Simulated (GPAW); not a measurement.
**LiH: plasmons and their dispersion**

Wanted: the plasmon energy of LiH and how it moves with q. The cell comes from an older database entry, whose edges can differ from later determinations, mostly by under a per cent.

Method: DFT, PBE, plane-wave PAW (GPAW data sets), scalar-relativistic, RPA, finite momentum transfer, in GPAW 26.7.0.

The database entry behind the starting cell differs from later determinations by our own check (the deuteride, about 0.2 % short), so it need not match the best structure at ambient conditions.

## Step 1: Starting point

It takes space group Fm-3m (No. 225, cubic). Conventional cell: a = 4.074 Å, b = 4.074 Å, c = 4.074 Å, α = 90.00°, β = 90.00°, γ = 90.00°. Nearest to Li lie 6 H at 2.04 Å. H has 6 Li at 2.04 Å nearest. Farther neighbours are not listed.

Coordinates:

```
Li H
1.0
     0.00000    2.03675    2.03675
     2.03675    0.00000    2.03675
     2.03675    2.03675    0.00000
Li H
1 1
Direct
  0.00000 0.00000 0.00000
  0.50000 0.50000 0.50000
```

## Step 2: Bands for the response

The response needs many more empty bands than the density does.

This step: DFT, PBE, plane-wave PAW (GPAW data sets), scalar-relativistic, bands at fixed density (GPAW 26.7.0).

nscf.py reads:

```python
from ase.dft.bandgap import bandgap
from gpaw import GPAW, FermiDirac

calc = GPAW('gs.gpw').fixed_density(kpts={'size': (15, 15, 15), 'gamma': True}, nbands=23, convergence={'bands': 17},
                                    occupations=FermiDirac(0.001), txt='nscf.txt')
print('gap (eV)', bandgap(calc, output=None)[0])
print('direct gap (eV)', bandgap(calc, direct=True, output=None)[0])
print('top band over the Fermi level (eV)', min(calc.get_eigenvalues(kpt=k)[16] for k in range(len(calc.get_ibz_k_points()))) - calc.get_fermi_level())
calc.write('full.gpw', mode='all')
```

Command:

```bash
$ OMP_NUM_THREADS=1 python nscf.py
```

Numbers of over 12 decimals in the logs are rounded to 6 here.

What it wrote:

```text
Diagonalizing LCAO Hamiltonian
Converting LCAO to pw mode
convergence criteria:
- Maximum integral of absolute [eigenst]ate change: 4e-08 eV^2 / valence electron
maximum number of iterations: 150

SCF iterations
|iter     |      energy | eigst |  dens |
|iter:   1||             | +4.01 |       |
|iter:   2||             | +2.15 |       |
|iter:   3||             | -0.59 |       |
|iter:   4||             | -2.58 |       |
|iter:   5||             | -4.59 |       |
|iter:   6||             | -5.93 |       |
|iter:   7||             | -6.76 |       |
|iter:   8||             | -7.48c|       |
SCF steps: 8
  __  _  _
 | _ |_)|_||  |
 |__||  | ||/\| - 26.7.0

Versions:
  Python: 3.12.14
  ASE:    3.29.0
  Numpy:  2.5.5
  Scipy:  1.18.1
  Libxc:  7.0.0

Input parameters:
  mode=PW(ecut=500.0),
  convergence={'bands': 17},
  gpts=array([15, 15, 15]),
  kpts=MonkhorstPack(size=(15, 15, 15), gamma=True),
  maxiter=150,
  nbands=23,
  occupations=Occupations(name='fermi-dirac', width=0.001, fixmagmom=False),
  parallel={},
  xc=XC(name='PBE')

--- standard output ---
gap (eV) 3.097547
direct gap (eV) 3.097547
top band over the Fermi level (eV) 42.748231
```

Wall time 17 s (1 thread of Arm Neoverse V1, shared host); peak memory 0.14 GiB.

This step gave:

* gap on the k-mesh: 3.098 eV
* direct gap on the mesh: 3.098 eV

## Step 3: Loss at finite momentum

At finite momentum transfer the loss function −Im 1/ε shows plasmons and single-particle transitions.

This step: DFT, PBE, plane-wave PAW (GPAW data sets), scalar-relativistic, RPA, finite momentum transfer (GPAW 26.7.0).

eels.py reads:

```python
import numpy as np
from gpaw.response.df import DielectricFunction

df = DielectricFunction('full.gpw', frequencies={'type': 'nonlinear', 'domega0': 0.03, 'omega2': 8},
                        ecut=50,
                        eta=0.15,
                        nbands=17,
                        txt='df.txt')
for i, q_c in enumerate([[0.0666666667, 0.0000000000, 0.0000000000], [0.1333333333, 0.0000000000, 0.0000000000], [0.2000000000, 0.0000000000, 0.0000000000], [0.2666666667, 0.0000000000, 0.0000000000], [0.3333333333, 0.0000000000, 0.0000000000], [0.4000000000, 0.0000000000, 0.0000000000]]):
    df.get_eels_spectrum(xc='RPA', q_c=np.array(q_c), filename=f'eels_{i}.csv')
```

Command:

```bash
$ OMP_NUM_THREADS=1 python eels.py
```

What it wrote:

```text
Using integrator: PointIntegrator
NonLinearFrequencyDescriptor(from 0.000 to 67.765 eV, 502 points)
Nonperiodic BCs:  [False False False]
Using integrator: PointIntegrator
NonLinearFrequencyDescriptor(from 0.000 to 67.765 eV, 502 points)
Nonperiodic BCs:  [False False False]

Calculating chi0 body with:
    Ground state adapter containing:
    Number of spins: 1
    Number of kpoints: 3375
    Number of irreducible kpoints: 120
    Number of completely occupied states: 1
    Number of partially occupied states: 1

    Linear response parametrization:
    q_c: [0.0666666667, 0.0, 0.0]
    Number of frequency points: 502
    Planewave cutoff: 50.0
    Number of bands: 17
    Number of planewaves: 15
    Broadening (eta): 0.15

Integrating chi0 body.

Symmetries of q_c:
    Direct symmetries (Uq -> q): 6
    Indirect symmetries (TUq -> q): 0
In total 6 allowed symmetries.

680 groups of equivalent kpoints. 79.851852% reduction.

Integral kind: spectral function
```

It took 20 s on 1 thread; peak memory 0.15 GiB.

Numbers from this step:

```
centre of weight of the strongest loss peak in the window : 15.33 eV
```

The momentum lies along (-0.58, 0.58, 0.58). Loss function −Im 1/ε(q,E) against energy loss; read off at these points:

| energy loss (eV) | q = 0.18 Å⁻¹ | q = 0.36 Å⁻¹ | q = 0.53 Å⁻¹ | q = 0.71 Å⁻¹ | q = 0.89 Å⁻¹ | q = 1.07 Å⁻¹ |
| --- | --- | --- | --- | --- | --- | --- |
| 0.0 | 0 | 0 | 0 | 0 | 0 | 0 |
| 1.0 | 0.00207 | 0.00181 | 0.00154 | 0.00130 | 0.00112 | 9.6e-4 |
| 2.0 | 0.00507 | 0.00421 | 0.00344 | 0.00286 | 0.00242 | 0.00207 |
| 3.0 | 0.0169 | 0.00982 | 0.00674 | 0.00518 | 0.00425 | 0.00359 |
| 4.0 | 0.0901 | 0.0706 | 0.0261 | 0.0109 | 0.00778 | 0.00630 |
| 5.0 | 0.156 | 0.151 | 0.120 | 0.0897 | 0.0316 | 0.0184 |
| 6.0 | 0.159 | 0.146 | 0.163 | 0.184 | 0.172 | 0.125 |
| 7.0 | 0.178 | 0.158 | 0.176 | 0.188 | 0.181 | 0.225 |
| 8.0 | 0.286 | 0.222 | 0.206 | 0.192 | 0.210 | 0.178 |
| 9.0 | 0.350 | 0.337 | 0.299 | 0.257 | 0.242 | 0.208 |
| 10.0 | 0.639 | 0.547 | 0.485 | 0.370 | 0.340 | 0.277 |
| 11.0 | 1.06 | 0.865 | 0.905 | 0.695 | 0.502 | 0.430 |
| 12.0 | 0.937 | 0.854 | 0.853 | 0.747 | 0.658 | 0.576 |
| 13.0 | 1.30 | 1.17 | 0.970 | 0.726 | 0.543 | 0.456 |
| 14.0 | 1.63 | 1.53 | 1.29 | 1.07 | 0.948 | 0.629 |
| 15.0 | 1.96 | 1.87 | 1.80 | 1.45 | 1.22 | 0.868 |
| 15.3 | 2.30 | 2.13 | 1.79 | 1.71 | 1.49 | 1.09 |
| 15.4 | 2.32 | 2.21 | 1.86 | 1.78 | 1.48 | 1.10 |
| 15.8 | 2.17 | 1.99 | 2.11 | 1.79 | 1.58 | 1.25 |
| 16.0 | 2.21 | 2.01 | 2.05 | 1.80 | 1.67 | 1.37 |
| 16.2 | 1.94 | 2.16 | 2.04 | 1.96 | 1.57 | 1.44 |
| 17.0 | 1.49 | 1.52 | 1.65 | 1.89 | 1.88 | 1.53 |
| 18.0 | 0.952 | 1.04 | 1.21 | 1.12 | 1.27 | 1.16 |
| 19.0 | 0.673 | 0.618 | 0.739 | 0.764 | 0.949 | 0.842 |
| 20.0 | 0.354 | 0.370 | 0.526 | 0.486 | 0.644 | 0.752 |
| 21.0 | 0.253 | 0.244 | 0.302 | 0.355 | 0.465 | 0.606 |
| 22.0 | 0.199 | 0.214 | 0.275 | 0.287 | 0.329 | 0.366 |
| 23.0 | 0.187 | 0.176 | 0.187 | 0.220 | 0.257 | 0.372 |
| 24.0 | 0.130 | 0.122 | 0.152 | 0.194 | 0.235 | 0.403 |
| 25.0 | 0.137 | 0.124 | 0.151 | 0.199 | 0.250 | 0.305 |
| 26.0 | 0.105 | 0.129 | 0.149 | 0.196 | 0.263 | 0.286 |
| 27.0 | 0.116 | 0.125 | 0.134 | 0.146 | 0.170 | 0.197 |
| 28.0 | 0.107 | 0.103 | 0.115 | 0.125 | 0.142 | 0.148 |
| 29.0 | 0.0832 | 0.0874 | 0.0990 | 0.112 | 0.117 | 0.123 |
| 30.0 | 0.0621 | 0.0608 | 0.0657 | 0.0774 | 0.0778 | 0.111 |
| 31.0 | 0.0508 | 0.0527 | 0.0552 | 0.0790 | 0.0862 | 0.0868 |
| 32.0 | 0.0383 | 0.0359 | 0.0426 | 0.0526 | 0.0645 | 0.0800 |
| 33.0 | 0.0358 | 0.0429 | 0.0535 | 0.0586 | 0.0617 | 0.0712 |
| 34.0 | 0.0301 | 0.0320 | 0.0352 | 0.0446 | 0.0485 | 0.0578 |
| 35.0 | 0.0298 | 0.0314 | 0.0341 | 0.0353 | 0.0416 | 0.0514 |
| 36.0 | 0.0301 | 0.0295 | 0.0285 | 0.0316 | 0.0328 | 0.0386 |

The loss function −Im 1/ε(q,E) (q = 0.18 Å⁻¹) has its highest peak at 15.3 eV.

## Step 4: What came out

```yaml
centre_of_weight_of_the_strongest_loss_peak_in_the_window: 15.3 eV
```

What this shows: At q = 0.18 Å⁻¹ the loss function has distinct maxima near 11.0 eV and 15.4 eV. Loss at finite momentum: the centre of weight of the main loss peak, taken over the points above half height, moves from 15.3 eV at q = 0.18 Å⁻¹ to 17.0 eV at 1.07 Å⁻¹. Heights and fine structure depend on the k-mesh and the broadening typed. The window ends at 36 eV, and stronger loss can lie above it. Excitons are missing, and the PBE gap shifts the onset of loss.

[Machine, clock and banner lines and Python warnings are left out of the logs.]

[Logs are printed without paths, hosts, clocks, repeated set-up lines and the standing remarks that a program may print on its own settings, such as how far it seeks lower states.]

[Hosts, paths, dates, database ids (printed as entryN), source tags and the programs' standing remarks are cut or masked in the printed files.]
